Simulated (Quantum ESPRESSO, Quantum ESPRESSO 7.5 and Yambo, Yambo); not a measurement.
**SnS2 (Berndtite-2T): bands and cutoff in G0W0 with Yambo**

What does each rung of G0W0 on SnS2 (Berndtite-2T) buy?

Program: Quantum ESPRESSO 7.5 and Yambo 5.3.0. Level of theory: PBE and many-body steps on it, plane waves. Results are calculated unless marked as measured.

The database entry behind the starting cell differs from later determinations by our own check (c about 0.5 % short), so it need not match the best structure at ambient conditions.

**1. Set-up**

Symmetry: P-3m1, No. 164, trigonal system. The conventional cell has a = 3.639 Å, b = 3.639 Å, c = 5.868 Å, α = 90.00°, β = 90.00°, γ = 120.00°. Nearest to Sn lie 6 S at 2.56 Å. Nearest to S lie 3 Sn at 2.56 Å. Farther neighbours and most contacts between anions are not listed.

The cell and positions come from the Crystallography Open Database and are kept as given unless a step says otherwise.

**2. Empty states on the mesh, 6×6×4 mesh, 217 bands**

This step: Quantum ESPRESSO 7.5; DFT, PBE, plane waves, norm-conserving pseudopotentials.

The sums over transitions need many empty states on a uniform mesh; this step solves for them.

pw.in reads:

```
&control
  calculation = 'nscf'
  prefix = 'x'
  outdir = 'o'
  pseudo_dir = 'pseudo'
/
&system
  ibrav = 0
  nat = 3
  ntyp = 2
  ecutwfc = 84.0
  nbnd = 217
  force_symmorphic = .true.
/
&electrons
  conv_thr = 1e-9
  electron_maxstep = 80
  diago_full_acc = .true.
  diago_thr_init = 5e-6
/
ATOMIC_SPECIES
  Sn 118.71 Sn.upf
  S 32.06 S.upf
CELL_PARAMETERS angstrom
  3.6390000000 -0.0000000000 0.0000000000
  -1.8195000000 3.1514664444 0.0000000000
  0.0000000000 0.0000000000 5.8680000000
ATOMIC_POSITIONS crystal
  Sn 0.0000000000 0.0000000000 0.0000000000
  S 0.3333333333 0.6666666667 0.2500000000
  S 0.6666666667 0.3333333333 0.7500000000
K_POINTS automatic
  6 6 4 0 0 0
```

Command:

```bash
OMP_NUM_THREADS=1 mpirun -n 8 pw.x -nk 4 -in pw.in > pw.out
```

Output:

```text
Program PWSCF v.7.5 starts

     This program is part of the open-source Quantum ESPRESSO suite
     for quantum simulation of materials; please cite
         "P. Giannozzi et al., J. Phys.:Condens. Matter 21 395502 (2009);
         "P. Giannozzi et al., J. Phys.:Condens. Matter 29 465901 (2017);
         "P. Giannozzi et al., J. Chem. Phys. 152 154105 (2020);
     in publications or presentations arising from this work. More details at

     Atomic positions and unit cell read from directory:
     o/x.save/

     Message from routine setup:
[...]
117.9010

          k = 0.0000 0.0000-0.3101 (  5900 PWs)   bands (ev):

[...]
52.2353  52.3344  52.3344  54.1516  54.1516  54.4842  55.1352  55.9137
     [... 16 further rows ...]
   114.7738 114.7738 114.8073 115.1768 115.1768 115.2605 115.7952 116.0633
   117.0809

          k = 0.0000 0.1925 0.0000 (  5881 PWs)   bands (ev):

     [... further k-points ...]

     highest occupied, lowest unoccupied level (ev):     7.5815    9.0421

     XML data file, pseudopotentials, collected wavefunctions

=------------------------------------------------------------------------------=
   JOB DONE.
=------------------------------------------------------------------------------=
```

Run time: 40 s. Hardware: 8 MPI ranks of AMD EPYC 7R43, shared host; peak memory 0.93 GiB.

This step gave:

| Item | Value |
| --- | --- |
| gap | 1.461 eV |
| k of the valence top | 0, 0, 0 |
| k of the conduction bottom | 0, -0.5, 0.25 |
| least direct gap | 1.946 eV |
| k points computed | 24 |
| lowest point of the top converged band, above the valence top | 109.4994 eV |

On this mesh the gap is 1.461 eV.

The density comes from a self-consistent run that is not shown.

**3. Conversion and set-up**

This step: Yambo 5.3.0; conversion and set-up on PBE, plane waves, norm-conserving pseudopotentials.

The states are converted to the many-body program's format and the q mesh is built.

Command:

```bash
(cd o/x.save; p2y > p2y.log; mv SAVE ../..); yambo > setup.log
```

Output:

```text
 Yambo, version 5.3.0

 [02] CORE Variables Setup
 =========================

  [02.01] Unit cells
  ==================

  Cell kind             :  HCP
  Atoms in the cell     :  Sn  S
  number of Sn atoms    :  1
  number of S  atoms    :  2

  List of atomic masses
  Mass of Sn    :  118.7100
  Mass of S     :  32.06000

  List of atomic coordinates    : [cc]
  Sn1       :  0.000000  0.000000  0.000000  order 1
  S1       : -0.34384E-09   3.9703       2.7722      order 2
  S2       :  3.438357  1.985136  8.316685  order 3

[...]
Q [ 1]         [rlu]:  0.000000  0.000000  0.000000
 Q [ 2]         [rlu]:  0.000000  0.000000  0.250000
 Q [ 3]         [rlu]:  0.000000  0.000000 -0.500000
[...]
Q [ 8]         [rlu]: -0.28299E-16  0.33333      0.25000
 Q [ 9]         [rlu]: -0.28299E-16  0.33333     -0.50000
 Q [10]         [rlu]:  0.42449E-16 -0.50000       0.0000
     [... 12 further rows ...]
 Q [23]         [rlu]: -0.28299E-16  0.33333     -0.25000
 Q [24]         [rlu]: -0.166667  0.500000 -0.250000

  [03.01] X indexes
  =================

   [03.01.01] Sigma indexes
   ========================

 [06] Game Over & Game summary
```

**4. 42 bands, 68 eV**

G0W0 replaces the xc potential by the self-energy, built once from these orbitals. Only a window of levels is corrected, while the sums run over the empty bands that the input names.

This step: G0W0 on PBE, plane waves, norm-conserving pseudopotentials.

gw1.in reads:

```
HF_and_locXC
gw0
dyson
ppa
em1d
rim_cut
RandQpts= 1000000
RandGvec= 1 RL
EXXRLvcs= 84 Ry
VXCRLvcs= 336 Ry
Chimod= "HARTREE"
% BndsRnXp
 1 | 42 |
%
NGsBlkXp= 5 Ry
% LongDrXp
 1 | 1 | 1 |
%
% GbndRnge
 1 | 42 |
%
DysSolver= "n"
ExtendOut
PPAPntXp= 27.21138 eV
% QPkrange
 1 | 1 | 16 | 19 |
 11 | 11 | 16 | 19 |
%
```

Command:

```bash
OMP_NUM_THREADS=1 mpirun -n 8 yambo -F gw1.in -J gw1 -C gw1 > gw1.log
```

Output:

```text
 Yambo, version 5.3.0

 [02] CORE Variables Setup
 =========================

  [... cell, symmetries and grids as in the set-up ...]

  [02.05] Energies & Occupations
  ==============================

  [X] === General ===
  [X] Electronic Temperature                        :  0.000000  0.000000 [eV K]
  [X] Bosonic    Temperature                        :  0.000000  0.000000 [eV K]
  [X] Finite Temperature mode                       : no
  [X] El. density                                   :  0.50524E+24 [cm-3]
  [X] Fermi Level                                   :  7.581525 [eV]

  [X] === Gaps and Widths ===
  [X] Conduction Band Min                           :  1.460547 [eV]
  [X] Valence Band Max                              :  0.000000 [eV]
  [X] Filled Bands                                  :  17
  [X] Empty Bands                                   :   18  217
  [X] Direct Gap                                    :  1.945998 [eV]
  [X] Direct Gap localized at k                     :  11
  [X] Indirect Gap                                  :  1.460547 [eV]
  [X] Indirect Gap between kpts                     :   1  11
  [X] Last valence band width                       :  1.432691 [eV]
  [X] 1st conduction band width                     :  1.663301 [eV]

 [03] Transferred momenta grid and indexing
 ==========================================

 IBZ Q-points                                      :  24
 BZ  Q-points                                      :  144

 K/Q-points units:
 rlu = crystal or reduced units; cc = cartesian coordinates; iku = interal k-units

 Q [ 1]         [rlu]:  0.000000  0.000000  0.000000
 Q [ 2]         [rlu]:  0.000000  0.000000  0.250000
 Q [ 3]         [rlu]:  0.000000  0.000000 -0.500000
 Q [ 4]         [rlu]: -0.14150E-16  0.16667       0.0000
 Q [ 5]         [rlu]: -0.14150E-16  0.16667      0.25000
 Q [ 6]         [rlu]: -0.14150E-16  0.16667     -0.50000
 Q [ 7]         [rlu]: -0.28299E-16  0.33333       0.0000
 Q [ 8]         [rlu]: -0.28299E-16  0.33333      0.25000
 Q [ 9]         [rlu]: -0.28299E-16  0.33333     -0.50000
 Q [10]         [rlu]:  0.42449E-16 -0.50000       0.0000
     [... 12 further rows ...]
 Q [23]         [rlu]: -0.28299E-16  0.33333     -0.25000
 Q [24]         [rlu]: -0.166667  0.500000 -0.250000

 [04] Coloumb potential Random Integration (RIM)
 ===============================================

  [04.01] RIM initialization
  ==========================

  * Diagonal components only detected *

  8 x (sBL volume)        :  0.030345 [a.u.]
  sBZ random points       :  1000000
  Points outside the sBZ  :   7994252
  RL volume               :  0.546208 [a.u.]
  Integrated volume       :  0.546601 [a.u.]

  [04.02] RIM integrals
  =====================

  Gamma point sphere radius             :  0.056578 [a.u.]
  Points outside the sphere             :   799585
  [Int_sBZ(q=0) 1/q^2]*(Vol_sBZ)^(-1/3) =:  7.695732
                                 should be <:  7.795600

  Summary of Coulomb integrals for non-metallic bands |Q|[au] RIM/Bare

  Q [1] 0.100000E-4 0.987189 * Q [2] 0.141655 0.994503
  Q [4] 0.175840 1.082963 * Q [22] 0.225800 1.046350
  Q [5] 0.225800 1.044744 * Q [3] 0.283309 1.007194
  Q [13] 0.304563 1.028943 * Q [6] 0.333442 1.013090
  Q [14] 0.335894 1.021630 * Q [7] 0.351680 1.021793
  Q [23] 0.379137 1.017847 * Q [8] 0.379137 1.017330
[...]
Q [18] 0.544703 1.008181 * Q [11] 0.546207 1.009037
  Q [12] 0.598783 1.007100 * Q [19] 0.609127 1.007694
  Q [20] 0.625381 1.007025 * Q [21] 0.671788 1.005922

 [WARNING] [Xp] User bands 1-42 break level degeneracy

 [05] Dipoles
 ============

  [05.01] Setup: observables and procedures
  =========================================

  [WARNING] [x,Vnl] slows the Dipoles computation. To neglect it rename the ns.kb_pp file

 [06] Dynamic Dielectric Matrix (PPA)
 ====================================

 [SLK-Inversion]  Pools        :  2
 [SLK-Inversion]  BLACS grid   :  2  2

 [WR./gw1//ndb.pp]---------------------------------------------------------------
  Brillouin Zone Q/K grids (IBZ/BZ)                :   24  144   24  144
  RL vectors                                       :   7307 [WF]
  Coulomb cutoff potential                         : none
  Electronic Temperature                           :  0.000000 [K]
  Bosonic    Temperature                           :  0.000000 [K]
  PPA    diel. fun.  energies                      : Perdew, Burke & Ernzerhof(X)+Perdew, Burke & Ernzerhof(C)
  wavefunctions                                    : Perdew, Burke & Ernzerhof(X)+Perdew, Burke & Ernzerhof(C)
  Global Gauge                                     : length
  X matrix size                                    :   99
  X band range                                     :    1   42
  X e/h energy range                               : -1.000000 -1.000000 [eV]
  X Time ordering                                  : R
  X Hxc Kernel                                     : HARTREE
  X Drude frequency                                :  0.000000  0.000000
  X poles                                          :  100.0000 [o/o]
  RL vectors in the sum                            :   7307
  [r,Vnl] included                                 : yes
  Field direction                                  :  0.577350E-5  0.577350E-5  0.577350E-5
  BZ energy Double Grid                            : no
  BZ energy DbGd points                            : 0
  BZ Q point size factor                           : -1.000000
  X Optical Averaged directions                    : none

 [07] Local Exchange-Correlation + Non-Local Fock
 ================================================

 [VXC] Plane waves :   47183
 [EXS] Plane waves :   5895

 QP @ state[ 1 ] K range:  1  1
 QP @ state[ 1 ] b range:  16  19
 QP @ state[ 2 ] K range:  11  11
 QP @ state[ 2 ] b range:  16  19

 [xc] Functional : Perdew, Burke & Ernzerhof(X)+Perdew, Burke & Ernzerhof(C)
 [xc] LIBXC used to calculate xc functional
  PP Number of Atomic Species                      :  2
  NLCC RL compoments                               :   47183
  PP Number of Atomic Species                      :  2
  NLCC RL compoments                               :   47183

 [xc] E_xc :  -22.39318 [Ha]
      E_xc :  -44.78637 [Ry]

  Local XC kind (lXC) : Perdew, Burke & Ernzerhof(X)+Perdew, Burke & Ernzerhof(C)
  Non-Local XC kind (nlXC) : Hartree-Fock

  Corrections @ K [1] :  [eV]
 <16|nlXC|16> = -16.15252  0.96460E-17 <16|lXC|16> = -13.65703  0.000000
 <17|nlXC|17> = -16.29551  0.54443E-17 <17|lXC|17> = -13.51834 -0.47204E-16
 <18|nlXC|18> = -9.435944  0.56519E-18 <18|lXC|18> = -13.12503  0.000000
 <19|nlXC|19> = -6.686185 -0.90128E-18 <19|lXC|19> = -10.99499 -0.75527E-15

  Corrections @ K [11] :  [eV]
 <16|nlXC|16> = -15.93124  0.33800E-17 <16|lXC|16> = -12.98298  0.000000
 <17|nlXC|17> = -16.09175 -0.15421E-16 <17|lXC|17> = -13.46680  0.37763E-15
 <18|nlXC|18> = -9.125205  0.10762E-17 <18|lXC|18> = -12.61169 -0.23602E-16
 <19|nlXC|19> = -6.365579  0.17014E-17 <19|lXC|19> = -10.77225  0.000000

 [08] Dyson equation: Newton solver
 ==================================

  [08.01] G0W0 (W PPA)
  ====================

  [  GW  ] Bands range     :    1   42
  [GW/PPA] G damping       :  0.100000 [eV]

  QP @ state[ 1 ] K range:  1  1
  QP @ state[ 1 ] b range:  16  19
  QP @ state[ 2 ] K range:  11  11
  QP @ state[ 2 ] b range:  16  19

   Sc/G bands                                       :    1   42
   Sc/G damping                                     :  0.100000 ev
   Sc bands terminator                              : no
   Sx RL components                                 :   5895

   QP @ state[ 1 ] K range                          :  1  1
   QP @ state[ 1 ] b range                          :  16  19
   QP @ state[ 2 ] K range                          :  11  11
   QP @ state[ 2 ] b range                          :  16  19
   GF energies kind                                 : Perdew, Burke & Ernzerhof(X)+Perdew, Burke & Ernzerhof(C)
   GF WF`s kind                                     : Perdew, Burke & Ernzerhof(X)+Perdew, Burke & Ernzerhof(C)
   Xs energies kind                                 : Perdew, Burke & Ernzerhof(X)+Perdew, Burke & Ernzerhof(C)
   Xs WF`s kind                                     : Perdew, Burke & Ernzerhof(X)+Perdew, Burke & Ernzerhof(C)

 [11] Game Over & Game summary
```

Numbers from this step:

```
G0W0 gap on the points computed              : 2.496 eV
starting gap on the mesh                     : 1.461 eV
k of the valence top                         : 0, 0, 0
k of the conduction bottom                   : 0, -0.5, 0.25
least direct G0W0 gap on the computed points : 2.992 eV
Z at the valence top                         : 0.7769
Z at the conduction bottom                   : 0.8047
```

The gap on the mesh goes from 1.46 eV to 2.50 eV, a correction of +1.04 eV.

(Continued in part 2 of 2.)

[Paths, hosts, dates, memory and timing lines, banners, echoed tables and standing remarks are left out of the program output.]

[Logs are printed without paths, hosts, clocks, repeated set-up lines and the standing remarks that a program may print on its own settings, such as how far it seeks lower states.]

[Runs of the session that timed out or met a known fault of the program may be left out.]

[Hosts, paths, dates, database ids (printed as entryN), source tags and the programs' standing remarks are cut or masked in the printed files.]
